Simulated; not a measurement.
**ZnSe (F-43m): V_Se, q = 0**

One charge state (0) of a vacancy in ZnSe (F-43m), run in a cell of 36 host atoms with 1 Se taken out.

Main program and level: unnamed code; plane-wave PAW DFT, r2SCAN; relaxation and single points of a defect supercell.

### 1. The structure

The cell holds 35 atoms: 18 Zn and 17 Se. Its edges and angles: a = 8.011 Å, b = 12.017 Å, c = 12.017 Å, α = 60.0°, β = 60.0°, γ = 60.0°. It derives from ZnSe (space group F-43m). Nearest the centre at fractional (0.625, 0.417, 0.417): Zn28 at 2.45 Å, Zn32 at 2.45 Å, Zn9 at 2.45 Å, Zn27 at 2.45 Å, Se29 at 4.01 Å, Se33 at 4.01 Å, Se12 at 4.01 Å, Se31 at 4.01 Å.

Structure file:

```xyz
35
Lattice="0.0000 5.6649 5.6649 8.4973 0.0000 8.4973 8.4973 8.4973 0.0000" Properties=species:S:1:pos:R:3 pbc="T T T"
Zn    0.0000    0.0000    0.0000
Se    1.4162    1.4162    1.4162
Zn    2.8324    2.8324    0.0000
Se    4.2487    4.2487    1.4162
Zn    5.6649    5.6649    0.0000
Se    7.0811    7.0811    1.4162
Zn    2.8324    0.0000    2.8324
Se    4.2487    1.4162    4.2487
Zn    5.6649    2.8324    2.8324
Se    7.0811    4.2487    4.2487
Zn    8.4973    5.6649    2.8324
Se    9.9135    7.0811    4.2487
Zn    5.6649    0.0000    5.6649
Se    7.0811    1.4162    7.0811
Zn    8.4973    2.8324    5.6649
Se    9.9135    4.2487    7.0811
Zn   11.3298    5.6649    5.6649
Se   12.7460    7.0811    7.0811
Zn    0.0000    2.8324    2.8324
Se    1.4162    4.2487    4.2487
Zn    2.8324    5.6649    2.8324
Se    4.2487    7.0811    4.2487
Zn    5.6649    8.4973    2.8324
Se    7.0811    9.9135    4.2487
Zn    2.8324    2.8324    5.6649
Se    4.2487    4.2487    7.0811
Zn    5.6649    5.6649    5.6649
Zn    8.4973    8.4973    5.6649
Se    9.9135    9.9135    7.0811
Zn    5.6649    2.8324    8.4973
Se    7.0811    4.2487    9.9135
Zn    8.4973    5.6649    8.4973
Se    9.9135    7.0811    9.9135
Zn   11.3298    8.4973    8.4973
Se   12.7460    9.9135    9.9135
```

The host's dielectric constants go in as inputs: 7.48 for the electrons alone, 10.54 with the ions, computed on the host (DFPT, PBEsol, on the r2SCAN cell), and a cell off the functional's own equilibrium shifts the ionic part.

The cell's shortest repeat is 8.0 Å.

### 2. Relaxation, r2SCAN

Each atom starts 0.05 Å or so off its site in a random direction: a symmetric start keeps its symmetry, and would miss off-centre moves and Jahn–Teller distortions. Forces are taken at one point at (¼, ¼, ¼).

q0.relax/input.yaml reads:

```yaml
crystal:
  lattice:
    - [0.0, 2.8324425, 2.8324425]
    - [2.8324425, 0.0, 2.8324425]
    - [2.8324425, 2.8324425, 0.0]
  atoms:
    - { symbol: Zn, position: [0.0, 0.0, 0.0] }
    - { symbol: Se, position: [0.25, 0.25, 0.25] }
  supercell: [2, 3, 3]
  defects: [{ vacancy: 27 }]
basis:
  ecutwfc: 500
  xc_grid: 2
hamiltonian:
  xc: r2scan
  pseudopotentials: { kind: paw, paw: { folder: soft_1 } }
kpoints:
  mp_grid: { grid: [1, 1, 1], shift: [0.25, 0.25, 0.25] }
scf:
  occupations: { method: fixed }
  max_iter: 60
output:
  forces: true
  charged_corrections: { epsilon: 7.48, static_epsilon: 10.54 }
relax:
  f_tol: 0.02
  max_steps: 80
  random_displacement: { amplitude: 0.05, seed: 7616 }
checkpoint:
  write: "../q0.relax.run"
  compress: false
  write_wavefunctions: true
  write_every: 100000
```

The run is started by

```
dft run input.yaml --threads 8 --pin off --max-ram 15073MiB --backend cpu --events-out ev --progress --plain --runs-dir out
```

Numbers of over 12 decimals in the logs are rounded to 6 here.

Output:

```text
[... repeated set-up lines and file paths are left out, and long positions are rounded to six places ...]
Engine: dft, aarch64-unknown-linux-gnu
Pseudopotentials: kind: paw
Pseudopotential: Zn, paw, valence charge 12, recommended cutoff 500 eV (meta_gga), soft_1/Zn.paw
Pseudopotential: Se, paw, valence charge 16, recommended cutoff 500 eV (meta_gga), soft_1/Se.paw
Functional definition: r2SCAN
  parameter k0 = 0.174
  parameter k1 = 0.065
  parameter a1 = 4.9479
  exchange = r2scan_x(k0 = k0, k1 = k1, a1 = a1)
  correlation = r2scan_c
Crystal: 35 atoms, lattice volume = 818.061 Å³
Basis set: ecut = 500 eV, 20687 PW (Γ), exchange–correlation on 120×180×180 points (8 copies of the dense FFT grid, shifted against one another)
Bands: 293, of which v1, the nominal top of the filled ones, is band 244 counted from 1 (243 counted from 0)
Symmetry: 1 space group operations
k-points: 1
Non-local potential: Zn, projectors of the file, l = 0: 2, l = 1: 2, l = 2: 3, l = 3: 1
Non-local potential: Se, projectors of the file, l = 0: 2, l = 1: 2, l = 2: 3, l = 3: 1
PAW form: soft (Blöchl's): semilocal exchange-correlation on the pseudo side does not see the compensation charge
PAW frozen core: Zn, regenerated for the run's functional (the file was generated under x = pbe(κ = 0.804, μ = 0.219515), c = pbe(β = 0.066725))
PAW frozen core: Se, regenerated for the run's functional (the file was generated under x = pbe(κ = 0.804, μ = 0.219515), c = pbe(β = 0.066725))
PAW one-centre angular grid: Zn, 590 points (default); XC on 160 Gauss nodes
PAW one-centre angular grid: Se, 590 points (default); XC on 160 Gauss nodes
Initial density: superposition of atomic densities (chi_scale 0.1, normalization cell, long waves kept (reshape's long-wave potential 0.20 eV rms))
Initial wavefunctions: pseudopotential atomic-orbital guess
Functional: x = r2scan, c = r2scan; τ floored in thin density (d = 2e-4 eV/Å³)
SCF iter   1: F=—  HF=-153022.141216 eV  |F-HF|=—  |Δ(HF+E_count)|=         —  Δρ=7.12e-2  dr2=2.43e1  dr2_τ=9.81e-2  ethr=3.10e-3  ⟨swp⟩=5.0  Hψ=982  notcnv=0  defer=46
preconditioner: auto → Resta (q_TF=auto, 2.503 Å⁻¹)  ε∞=4.4  [insulator: Δε(μ)=1.901 eV  Ē_g=12.497 eV  n_scr=214 (ndim 8)  ℏωp=23.2 eV  f_vac=0.073  ε∞_Penn≈4.4]
SCF iter   2: F=—  HF=-153016.720555 eV  |F-HF|=—  |Δ(HF+E_count)|=    5.42e0  Δρ=1.88e-2  dr2=2.11e0  dr2_τ=4.33e-2  ethr=3.10e-3  ⟨swp⟩=3.0  Hψ=474  notcnv=0  defer=47
SCF iter   3: F=—  HF=-153016.161957 eV  |F-HF|=—  |Δ(HF+E_count)|=   5.59e-1  Δρ=1.35e-2  dr2=1.03e0  dr2_τ=6.64e-3  ethr=4.33e-4  ⟨swp⟩=2.0  Hψ=394  notcnv=0  defer=47
SCF iter   4: F=—  HF=-153016.168042 eV  |F-HF|=—  |Δ(HF+E_count)|=   6.09e-3  Δρ=4.60e-3  dr2=1.28e-1  dr2_τ=9.44e-4  ethr=2.12e-4  ⟨swp⟩=3.0  Hψ=474  notcnv=0  defer=47
SCF iter   5: F=—  HF=-153016.208436 eV  |F-HF|=—  |Δ(HF+E_count)|=   4.04e-2  Δρ=1.23e-3  dr2=1.14e-2  dr2_τ=1.71e-4  ethr=2.62e-5  ⟨swp⟩=3.0  Hψ=394  notcnv=0  defer=47
SCF iter   6: F=—  HF=-153016.207661 eV  |F-HF|=—  |Δ(HF+E_count)|=   7.75e-4  Δρ=8.22e-4  dr2=3.18e-3  dr2_τ=2.93e-5  ethr=2.34e-6  ⟨swp⟩=2.0  Hψ=494  notcnv=0  defer=47
SCF iter   7: F=—  HF=-153016.207800 eV  |F-HF|=—  |Δ(HF+E_count)|=   1.38e-4  Δρ=3.11e-4  dr2=7.43e-4  dr2_τ=7.72e-6  ethr=6.52e-7  ⟨swp⟩=2.0  Hψ=437  notcnv=0  defer=47
SCF iter   8: F=—  HF=-153016.207969 eV  |F-HF|=—  |Δ(HF+E_count)|=   1.69e-4  Δρ=1.22e-4  dr2=8.49e-5  dr2_τ=1.20e-6  ethr=1.52e-7  ⟨swp⟩=2.0  Hψ=572  notcnv=0  defer=47
SCF iter   9: F=—  HF=-153016.207945 eV  |F-HF|=—  |Δ(HF+E_count)|=   2.40e-5  Δρ=6.05e-5  dr2=1.55e-5  dr2_τ=1.30e-7  ethr=1.74e-8  ⟨swp⟩=2.0  Hψ=492  notcnv=0  defer=47
SCF iter  10: F=-153016.207956 eV  HF=-153016.207955 eV  |F-HF|=2.05e-7  |Δ(HF+E_count)|=   1.01e-5  Δρ=1.41e-5  dr2=1.10e-6  dr2_τ=1.85e-8  ethr=2.05e-9  ⟨swp⟩=4.0  Hψ=914  notcnv=0
SCF 1 converged in 10 iterations: F = -153016.207956 eV  dr2 = 1.10e-6
  greatest PAW one-centre occupation: 1.000 electrons in one spin orbital (limit 2), on the Se atom at site 30 (counted from 0), in its partial waves of l = 2
relax step   1: F+E_penalty+E_count = -153016.20795555 eV  Δ(F+E_penalty+E_count) = +0.000e0 eV  max|allowed force component| = 5.576e-1 eV/Å  Δτ_max = 0.0000 Å  (10 SCF iters, dr2 threshold 1.00e-5 eV, accepted)
[... the SCF cycles and remarks between the steps are left out from here to the last step ...]
relax step   2: F+E_penalty+E_count = -153016.70435621 eV  Δ(F+E_penalty+E_count) = -4.964e-1 eV  max|allowed force component| = 2.375e-1 eV/Å  Δτ_max = 0.1944 Å  (8 SCF iters, dr2 threshold 1.94e-5 eV, accepted)
relax step   3: F+E_penalty+E_count = -153016.79515201 eV  Δ(F+E_penalty+E_count) = -9.080e-2 eV  max|allowed force component| = 9.888e-2 eV/Å  Δτ_max = 0.1238 Å  (8 SCF iters, dr2 threshold 3.53e-6 eV, accepted)
relax step   4: F+E_penalty+E_count = -153016.81096699 eV  Δ(F+E_penalty+E_count) = -1.581e-2 eV  max|allowed force component| = 9.019e-2 eV/Å  Δτ_max = 0.0549 Å  (7 SCF iters, dr2 threshold 1.69e-6 eV, accepted)
relax step   5: F+E_penalty+E_count = -153016.85136143 eV  Δ(F+E_penalty+E_count) = -4.039e-2 eV  max|allowed force component| = 2.044e-1 eV/Å  Δτ_max = 0.1823 Å  (8 SCF iters, dr2 threshold 1.41e-6 eV, accepted)
relax step   6: F+E_penalty+E_count = -153016.90936980 eV  Δ(F+E_penalty+E_count) = -5.801e-2 eV  max|allowed force component| = 2.133e-1 eV/Å  Δτ_max = 0.1990 Å  (7 SCF iters, dr2 threshold 3.47e-5 eV, accepted)
relax step   7: F+E_penalty+E_count = -153016.96681192 eV  Δ(F+E_penalty+E_count) = -5.744e-2 eV  max|allowed force component| = 1.186e-1 eV/Å  Δτ_max = 0.1944 Å  (6 SCF iters, dr2 threshold 4.55e-5 eV, accepted)
relax step   8: F+E_penalty+E_count = -153016.98837525 eV  Δ(F+E_penalty+E_count) = -2.156e-2 eV  max|allowed force component| = 3.841e-2 eV/Å  Δτ_max = 0.1220 Å  (7 SCF iters, dr2 threshold 4.36e-6 eV, accepted)
relax step   9: F+E_penalty+E_count = -153016.98856789 eV  Δ(F+E_penalty+E_count) = -1.926e-4 eV  max|allowed force component| = 4.899e-2 eV/Å  Δτ_max = 0.0458 Å  (8 SCF iters, accepted)
relax step  10: F+E_penalty+E_count = -153016.98963471 eV  Δ(F+E_penalty+E_count) = -1.067e-3 eV  max|allowed force component| = 3.345e-2 eV/Å  Δτ_max = 0.0345 Å  (8 SCF iters, accepted)
relax step  11: F+E_penalty+E_count = -153016.99078060 eV  Δ(F+E_penalty+E_count) = -1.146e-3 eV  max|allowed force component| = 5.357e-3 eV/Å  Δτ_max = 0.0186 Å  (7 SCF iters, dr2 threshold 5.21e-7 eV, accepted)
iter 1 solved again at ethr=2.30e-11 eV; its pass at ethr=3.10e-3 eV (dr2=1.12e-7 eV) is discarded
SCF iter   1: F=—  HF=-153016.990781 eV  |F-HF|=—  |Δ(HF+E_count)|=         —  Δρ=3.07e-6  dr2=1.12e-7  dr2_τ=1.25e-9  ethr=2.30e-11  ⟨swp⟩=1.0  Hψ=774  notcnv=0  defer=45
SCF iter   2: F=-153016.990781 eV  HF=-153016.990781 eV  |F-HF|=4.74e-9  |Δ(HF+E_count)|=   4.86e-9  Δρ=1.78e-6  dr2=4.46e-8  dr2_τ=3.59e-10  ethr=2.05e-11  ⟨swp⟩=2.0  Hψ=976  notcnv=0
SCF 12 converged in 2 iterations: F = -153016.990781 eV  dr2 = 4.46e-8
relax step  12: F+E_penalty+E_count = -153016.99078063 eV  Δ(F+E_penalty+E_count) = -3.068e-8 eV  max|allowed force component| = 5.378e-3 eV/Å  Δτ_max = 0.0000 Å  (2 SCF iters, accepted)
NSCF: frozen V_eff on 1 k-points
the band table was solved once a step of the walk had ended and its energy, with any forces and stress, was formed, with the checks that follow a solve (1098 applications of the Hamiltonian). They found nothing against the state; [...]
iter 1 solved again at ethr=9.13e-12 eV; its pass at ethr=3.10e-3 eV (dr2=4.45e-8 eV) is discarded
SCF iter   1: F=—  HF=-153016.990781 eV  |F-HF|=—  |Δ(HF+E_count)|=         —  Δρ=1.78e-6  dr2=4.45e-8  dr2_τ=3.62e-10  ethr=9.13e-12  ⟨swp⟩=1.0  Hψ=813  notcnv=0
SCF iter   2: F=-153016.990781 eV  HF=-153016.990781 eV  |F-HF|=3.49e-9  |Δ(HF+E_count)|=   6.32e-9  Δρ=1.19e-6  dr2=2.15e-8  dr2_τ=1.20e-10  ethr=9.12e-12  ⟨swp⟩=3.0  Hψ=676  notcnv=0
SCF 13 converged in 2 iterations: F = -153016.990781 eV  dr2 = 2.15e-8
NSCF: frozen V_eff on 1 k-points
the band table was solved once a step of the walk had ended and its energy, with any forces and stress, was formed, with the checks that follow a solve (819 applications of the Hamiltonian). They found nothing against the state; [...]
SCF converged after 2 iterations
Free energy (F): -153016.990781 eV
Harris-Foulkes:  -153016.990781 eV  (|F-HF|=3.49e-9)
Internal energy: -153016.990781 eV  (E = F + TS)
E sigma→0 (E₀):  -153016.990781 eV
Fermi energy:    5.752644 eV
--- Per-component energies (eV) ---
  E_band       = -7057.860142
  E_kinetic    = 4501.153390
  E_local      = -85563.982145  (includes V_loc(G=0)·N_el)
  E_nonlocal   = 8861.941628
  E_hartree    = 39417.980887
  E_xc         = -2620.712676
  E_vxc        = -2559.234581  (∫ρ·V_xc dr)
  E_paw        = -70907.061420  (= ΣΔE_a)
  E_vpaw       = -11261.629368  (= ΣTr[D̂ρ^β])
  E_aug_tail   = 0.001219  (compensation charges beyond the density's cutoff)
  E_vtau       = 127.928591  (kinetic-family band-sum trace: ∫τ·v_τ [+ j·A + Jᵃ·Aᵃ] dr)
  E_ewald      = -46673.023641
  E_core_change = -33.288024  (= ΣΔE_core)
  E_smearing   = -0.000000  (= −TS)
  E_closure    = -0.000000  (closes the sum)
  Σ components = -153016.990781   (vs F -153016.990781, Δ=0.00e0)
--- Forces (eV/Å), atoms counted from 1 ---
  atom   1  Zn    -0.00052991    -0.00075528     0.00023983
  atom   2  Se    -0.00408537     0.00141271     0.00107313
  atom   3  Zn     0.00327197    -0.00398462     0.00227424
  atom   4  Se    -0.00089504     0.00261410    -0.00149427
  atom   5  Zn     0.00181550     0.00007935     0.00264432
  atom   6  Se    -0.00065432     0.00235572     0.00023292
  atom   7  Zn     0.00038975    -0.00042562    -0.00168015
  atom   8  Se     0.00107424     0.00171467     0.00215093
  atom   9  Zn    -0.00389930     0.00353910     0.00459406
  atom  10  Se    -0.00093768    -0.00290195    -0.00277263
  atom  11  Zn    -0.00151044     0.00073711    -0.00273457
  atom  12  Se    -0.00252048    -0.00363952     0.00175332
  atom  13  Zn     0.00098307     0.00266956     0.00055789
  atom  14  Se     0.00202675     0.00012883    -0.00258633
  atom  15  Zn    -0.00415671     0.00138605     0.00331640
  atom  16  Se    -0.00080680     0.00342242    -0.00419040
  atom  17  Zn     0.00075728     0.00143756    -0.00113804
  atom  18  Se    -0.00128213    -0.00364362     0.00074052
  atom  19  Zn     0.00430454    -0.00045294     0.00032998
  atom  20  Se    -0.00106773    -0.00092628    -0.00160196
  atom  21  Zn     0.00245333    -0.00398181     0.00063085
  atom  22  Se    -0.00109221     0.00100221    -0.00142831
  atom  23  Zn     0.00041177    -0.00013546    -0.00179237
  atom  24  Se    -0.00233595    -0.00104696     0.00371486
  atom  25  Zn     0.00245447    -0.00061598     0.00171114
  atom  26  Se    -0.00002367    -0.00050190    -0.00204931
  atom  27  Zn     0.00225982     0.00162819     0.00151124
  atom  28  Zn     0.00335660    -0.00366705    -0.00230573
  atom  29  Se     0.00129232     0.00267812    -0.00196860
  atom  30  Zn    -0.00147950    -0.00187896    -0.00089729
  atom  31  Se    -0.00539215     0.00437953     0.00312363
  atom  32  Zn     0.00453528    -0.00192576    -0.00126974
  atom  33  Se     0.00155253    -0.00361341    -0.00051145
  atom  34  Zn     0.00055922     0.00321790    -0.00138387
  atom  35  Se    -0.00094434    -0.00018935     0.00118736
  max |Σ_I F_I| component: 1.17e-4 eV/Å
--- Band table (eV) ---
  k-point 0: bands = ["-41.8287", "-41.8285", "-41.8227", "-41.8224", [... 285 left out ...] "13.3630", "13.3700", "13.5442", "13.5916"]
--- Relaxed structure (12 steps of the walk, 12 accepted, 0 SCFs on fresh bases) ---
  F+E_penalty+E_count = -153016.99078063 eV   max|allowed force component| = 5.378e-3 eV/Å
  atoms:
    - { symbol: Zn, position: [-0.000453, -0.000200, 0.000345] }
    - { symbol: Se, position: [0.128133, 0.082189, 0.082777] }
    - { symbol: Zn, position: [0.017825, -0.005491, 0.333210] }
    - { symbol: Se, position: [0.103709, 0.100919, 0.416580] }
    - { symbol: Zn, position: [0.003136, -0.000651, 0.664475] }
    - { symbol: Se, position: [0.126572, 0.083743, 0.750131] }
    - { symbol: Zn, position: [0.017123, 0.332534, -0.004314] }
    - { symbol: Se, position: [0.104137, 0.416429, 0.100824] }
    - { symbol: Zn, position: [-0.118310, 0.370551, 0.369739] }
    - { symbol: Se, position: [0.114502, 0.418947, 0.419210] }
    - { symbol: Zn, position: [0.004658, 0.334750, 0.671162] }
    - { symbol: Se, position: [0.154311, 0.414193, 0.741491] }
    - { symbol: Zn, position: [0.002723, 0.664467, -0.000345] }
    - { symbol: Se, position: [0.126806, 0.749702, 0.084088] }
    - { symbol: Zn, position: [0.004315, 0.671155, 0.335299] }
    - { symbol: Se, position: [0.156008, 0.740430, 0.414274] }
    - { symbol: Zn, position: [0.011583, 0.664290, 0.664015] }
    - { symbol: Se, position: [0.130645, 0.750061, 0.750346] }
    - { symbol: Zn, position: [0.503532, -0.002114, -0.001032] }
    - { symbol: Se, position: [0.622030, 0.083999, 0.084482] }
    - { symbol: Zn, position: [0.481267, 0.003692, 0.335711] }
    - { symbol: Se, position: [0.633724, 0.075959, 0.415771] }
    - { symbol: Zn, position: [0.501392, 0.000197, 0.667976] }
    - { symbol: Se, position: [0.627685, 0.089690, 0.744750] }
    - { symbol: Zn, position: [0.481437, 0.335100, 0.004315] }
    - { symbol: Se, position: [0.633510, 0.415457, 0.076508] }
    - { symbol: Zn, position: [0.471861, 0.314915, 0.315431] }
    - { symbol: Zn, position: [0.541185, 0.344194, 0.630023] }
    - { symbol: Se, position: [0.625665, 0.416301, 0.749708] }
    - { symbol: Zn, position: [0.501628, 0.667794, 0.000655] }
    - { symbol: Se, position: [0.627528, 0.743933, 0.090832] }
    - { symbol: Zn, position: [0.544605, 0.625266, 0.345944] }
    - { symbol: Se, position: [0.625586, 0.749166, 0.416345] }
    - { symbol: Zn, position: [0.506313, 0.666853, 0.666598] }
    - { symbol: Se, position: [0.634145, 0.749276, 0.749658] }
```

Wall time 1.8 min (8 threads of Arm Neoverse V2, shared host); peak memory 2.3 GiB; 13 min of CPU time.

Relaxation path:

```
step  energy less that of the first step (eV)  largest force component (eV/Å)
   1                                   0.0000                          0.5576
   2                                  -0.4964                          0.2375
   3                                  -0.5872                          0.0989
   4                                  -0.6030                          0.0902
   5                                  -0.6434                          0.2044
   6                                  -0.7014                          0.2133
   7                                  -0.7589                          0.1186
   8                                  -0.7804                          0.0384
   9                                  -0.7806                          0.0490
  10                                  -0.7817                          0.0334
  11                                  -0.7828                          0.0054
  12                                  -0.7828                          0.0054
```

The atoms that moved most (Å, from the sites as typed, ahead of the random displacement, the mean shift of all atoms taken out):

```
atom      dx      dy      dz  length
 Zn9   0.629  -0.366  -0.354   0.809
Zn27  -0.306  -0.317  -0.316   0.542
Zn32  -0.242   0.355  -0.099   0.441
Zn28  -0.216  -0.083   0.325   0.399
Se16  -0.099   0.150   0.094   0.203
 Se4   0.152  -0.126   0.028   0.199
 Se8   0.150   0.025  -0.121   0.194
Se12  -0.090   0.089   0.145   0.192
```

Final coordinates:

```xyz
35
Lattice="0.0000 5.6649 5.6649 8.4973 0.0000 8.4973 8.4973 8.4973 0.0000" Properties=species:S:1:pos:R:3 pbc="T T T"
Zn    0.0012    0.0004   -0.0043
Se    1.4018    1.4292    1.4242
Zn    2.7847    2.9324    0.0543
Se    4.3974    4.1273    1.4450
Zn    5.6407    5.6640    0.0122
Se    7.0857    7.0911    1.4286
Zn    2.7890    0.0603    2.9226
Se    4.3953    1.4467    4.1285
Zn    6.2905    2.4716    2.4785
Se    7.1221    4.2108    4.2086
Zn    8.5476    5.7295    2.8709
Se    9.8202    7.1749    4.3937
Zn    5.6433    0.0125    5.6616
Se    7.0850    1.4329    7.0888
Zn    8.5522    2.8736    5.7275
Se    9.8119    4.4040    7.1754
Zn   11.2870    5.7080    5.7103
Se   12.7494    7.1160    7.1136
Zn   -0.0267    2.8437    2.8345
Se    1.4316    4.2416    4.2375
Zn    2.8840    5.5790    2.7577
Se    4.1784    7.1229    4.2354
Zn    5.6777    8.5163    2.8420
Se    7.0905    9.8841    4.3179
Zn    2.8841    2.7640    5.5747
Se    4.1804    4.2389    7.1190
Zn    5.3563    5.3534    5.3490
Zn    8.2782    8.4193    5.9905
Se    9.9080    9.9148    7.0818
Zn    5.6800    2.8472    8.5161
Se    7.0933    4.3267    9.8763
Zn    8.2527    6.0247    8.3982
Se    9.9037    7.0817    9.9098
Zn   11.3308    8.5325    8.5347
Se   12.7369    9.9624    9.9592
```

The largest force component ends at 0.0054 eV/Å, within the tolerance of 0.02 eV/Å. The energy fell by 0.78 eV, counted from the randomly displaced start.

The atoms nearest to the centre after the run:

| atom | distance (Å) |
| --- | --- |
| Zn9 | 1.693 |
| Zn32 | 2.055 |
| Zn28 | 2.101 |
| Zn27 | 2.993 |
| Se4 | 3.815 |
| Se8 | 3.817 |
| Se16 | 3.825 |
| Se12 | 3.838 |

(Part 1 of 2 ends here.)

[Logs are printed without paths, hosts, clocks, repeated set-up lines and the standing remarks that a program may print on its own settings, such as how far it seeks lower states.]

[Hosts, paths, dates, database ids (printed as entryN), source tags and the programs' standing remarks are cut or masked in the printed files.]

[A defect's name tells the site on which it was built; relaxed atoms can leave that site.]

[For some hosts the program warned that the k-mesh of the response run may be too coarse for force constants and the static dielectric constant; such warnings are not shown here.]
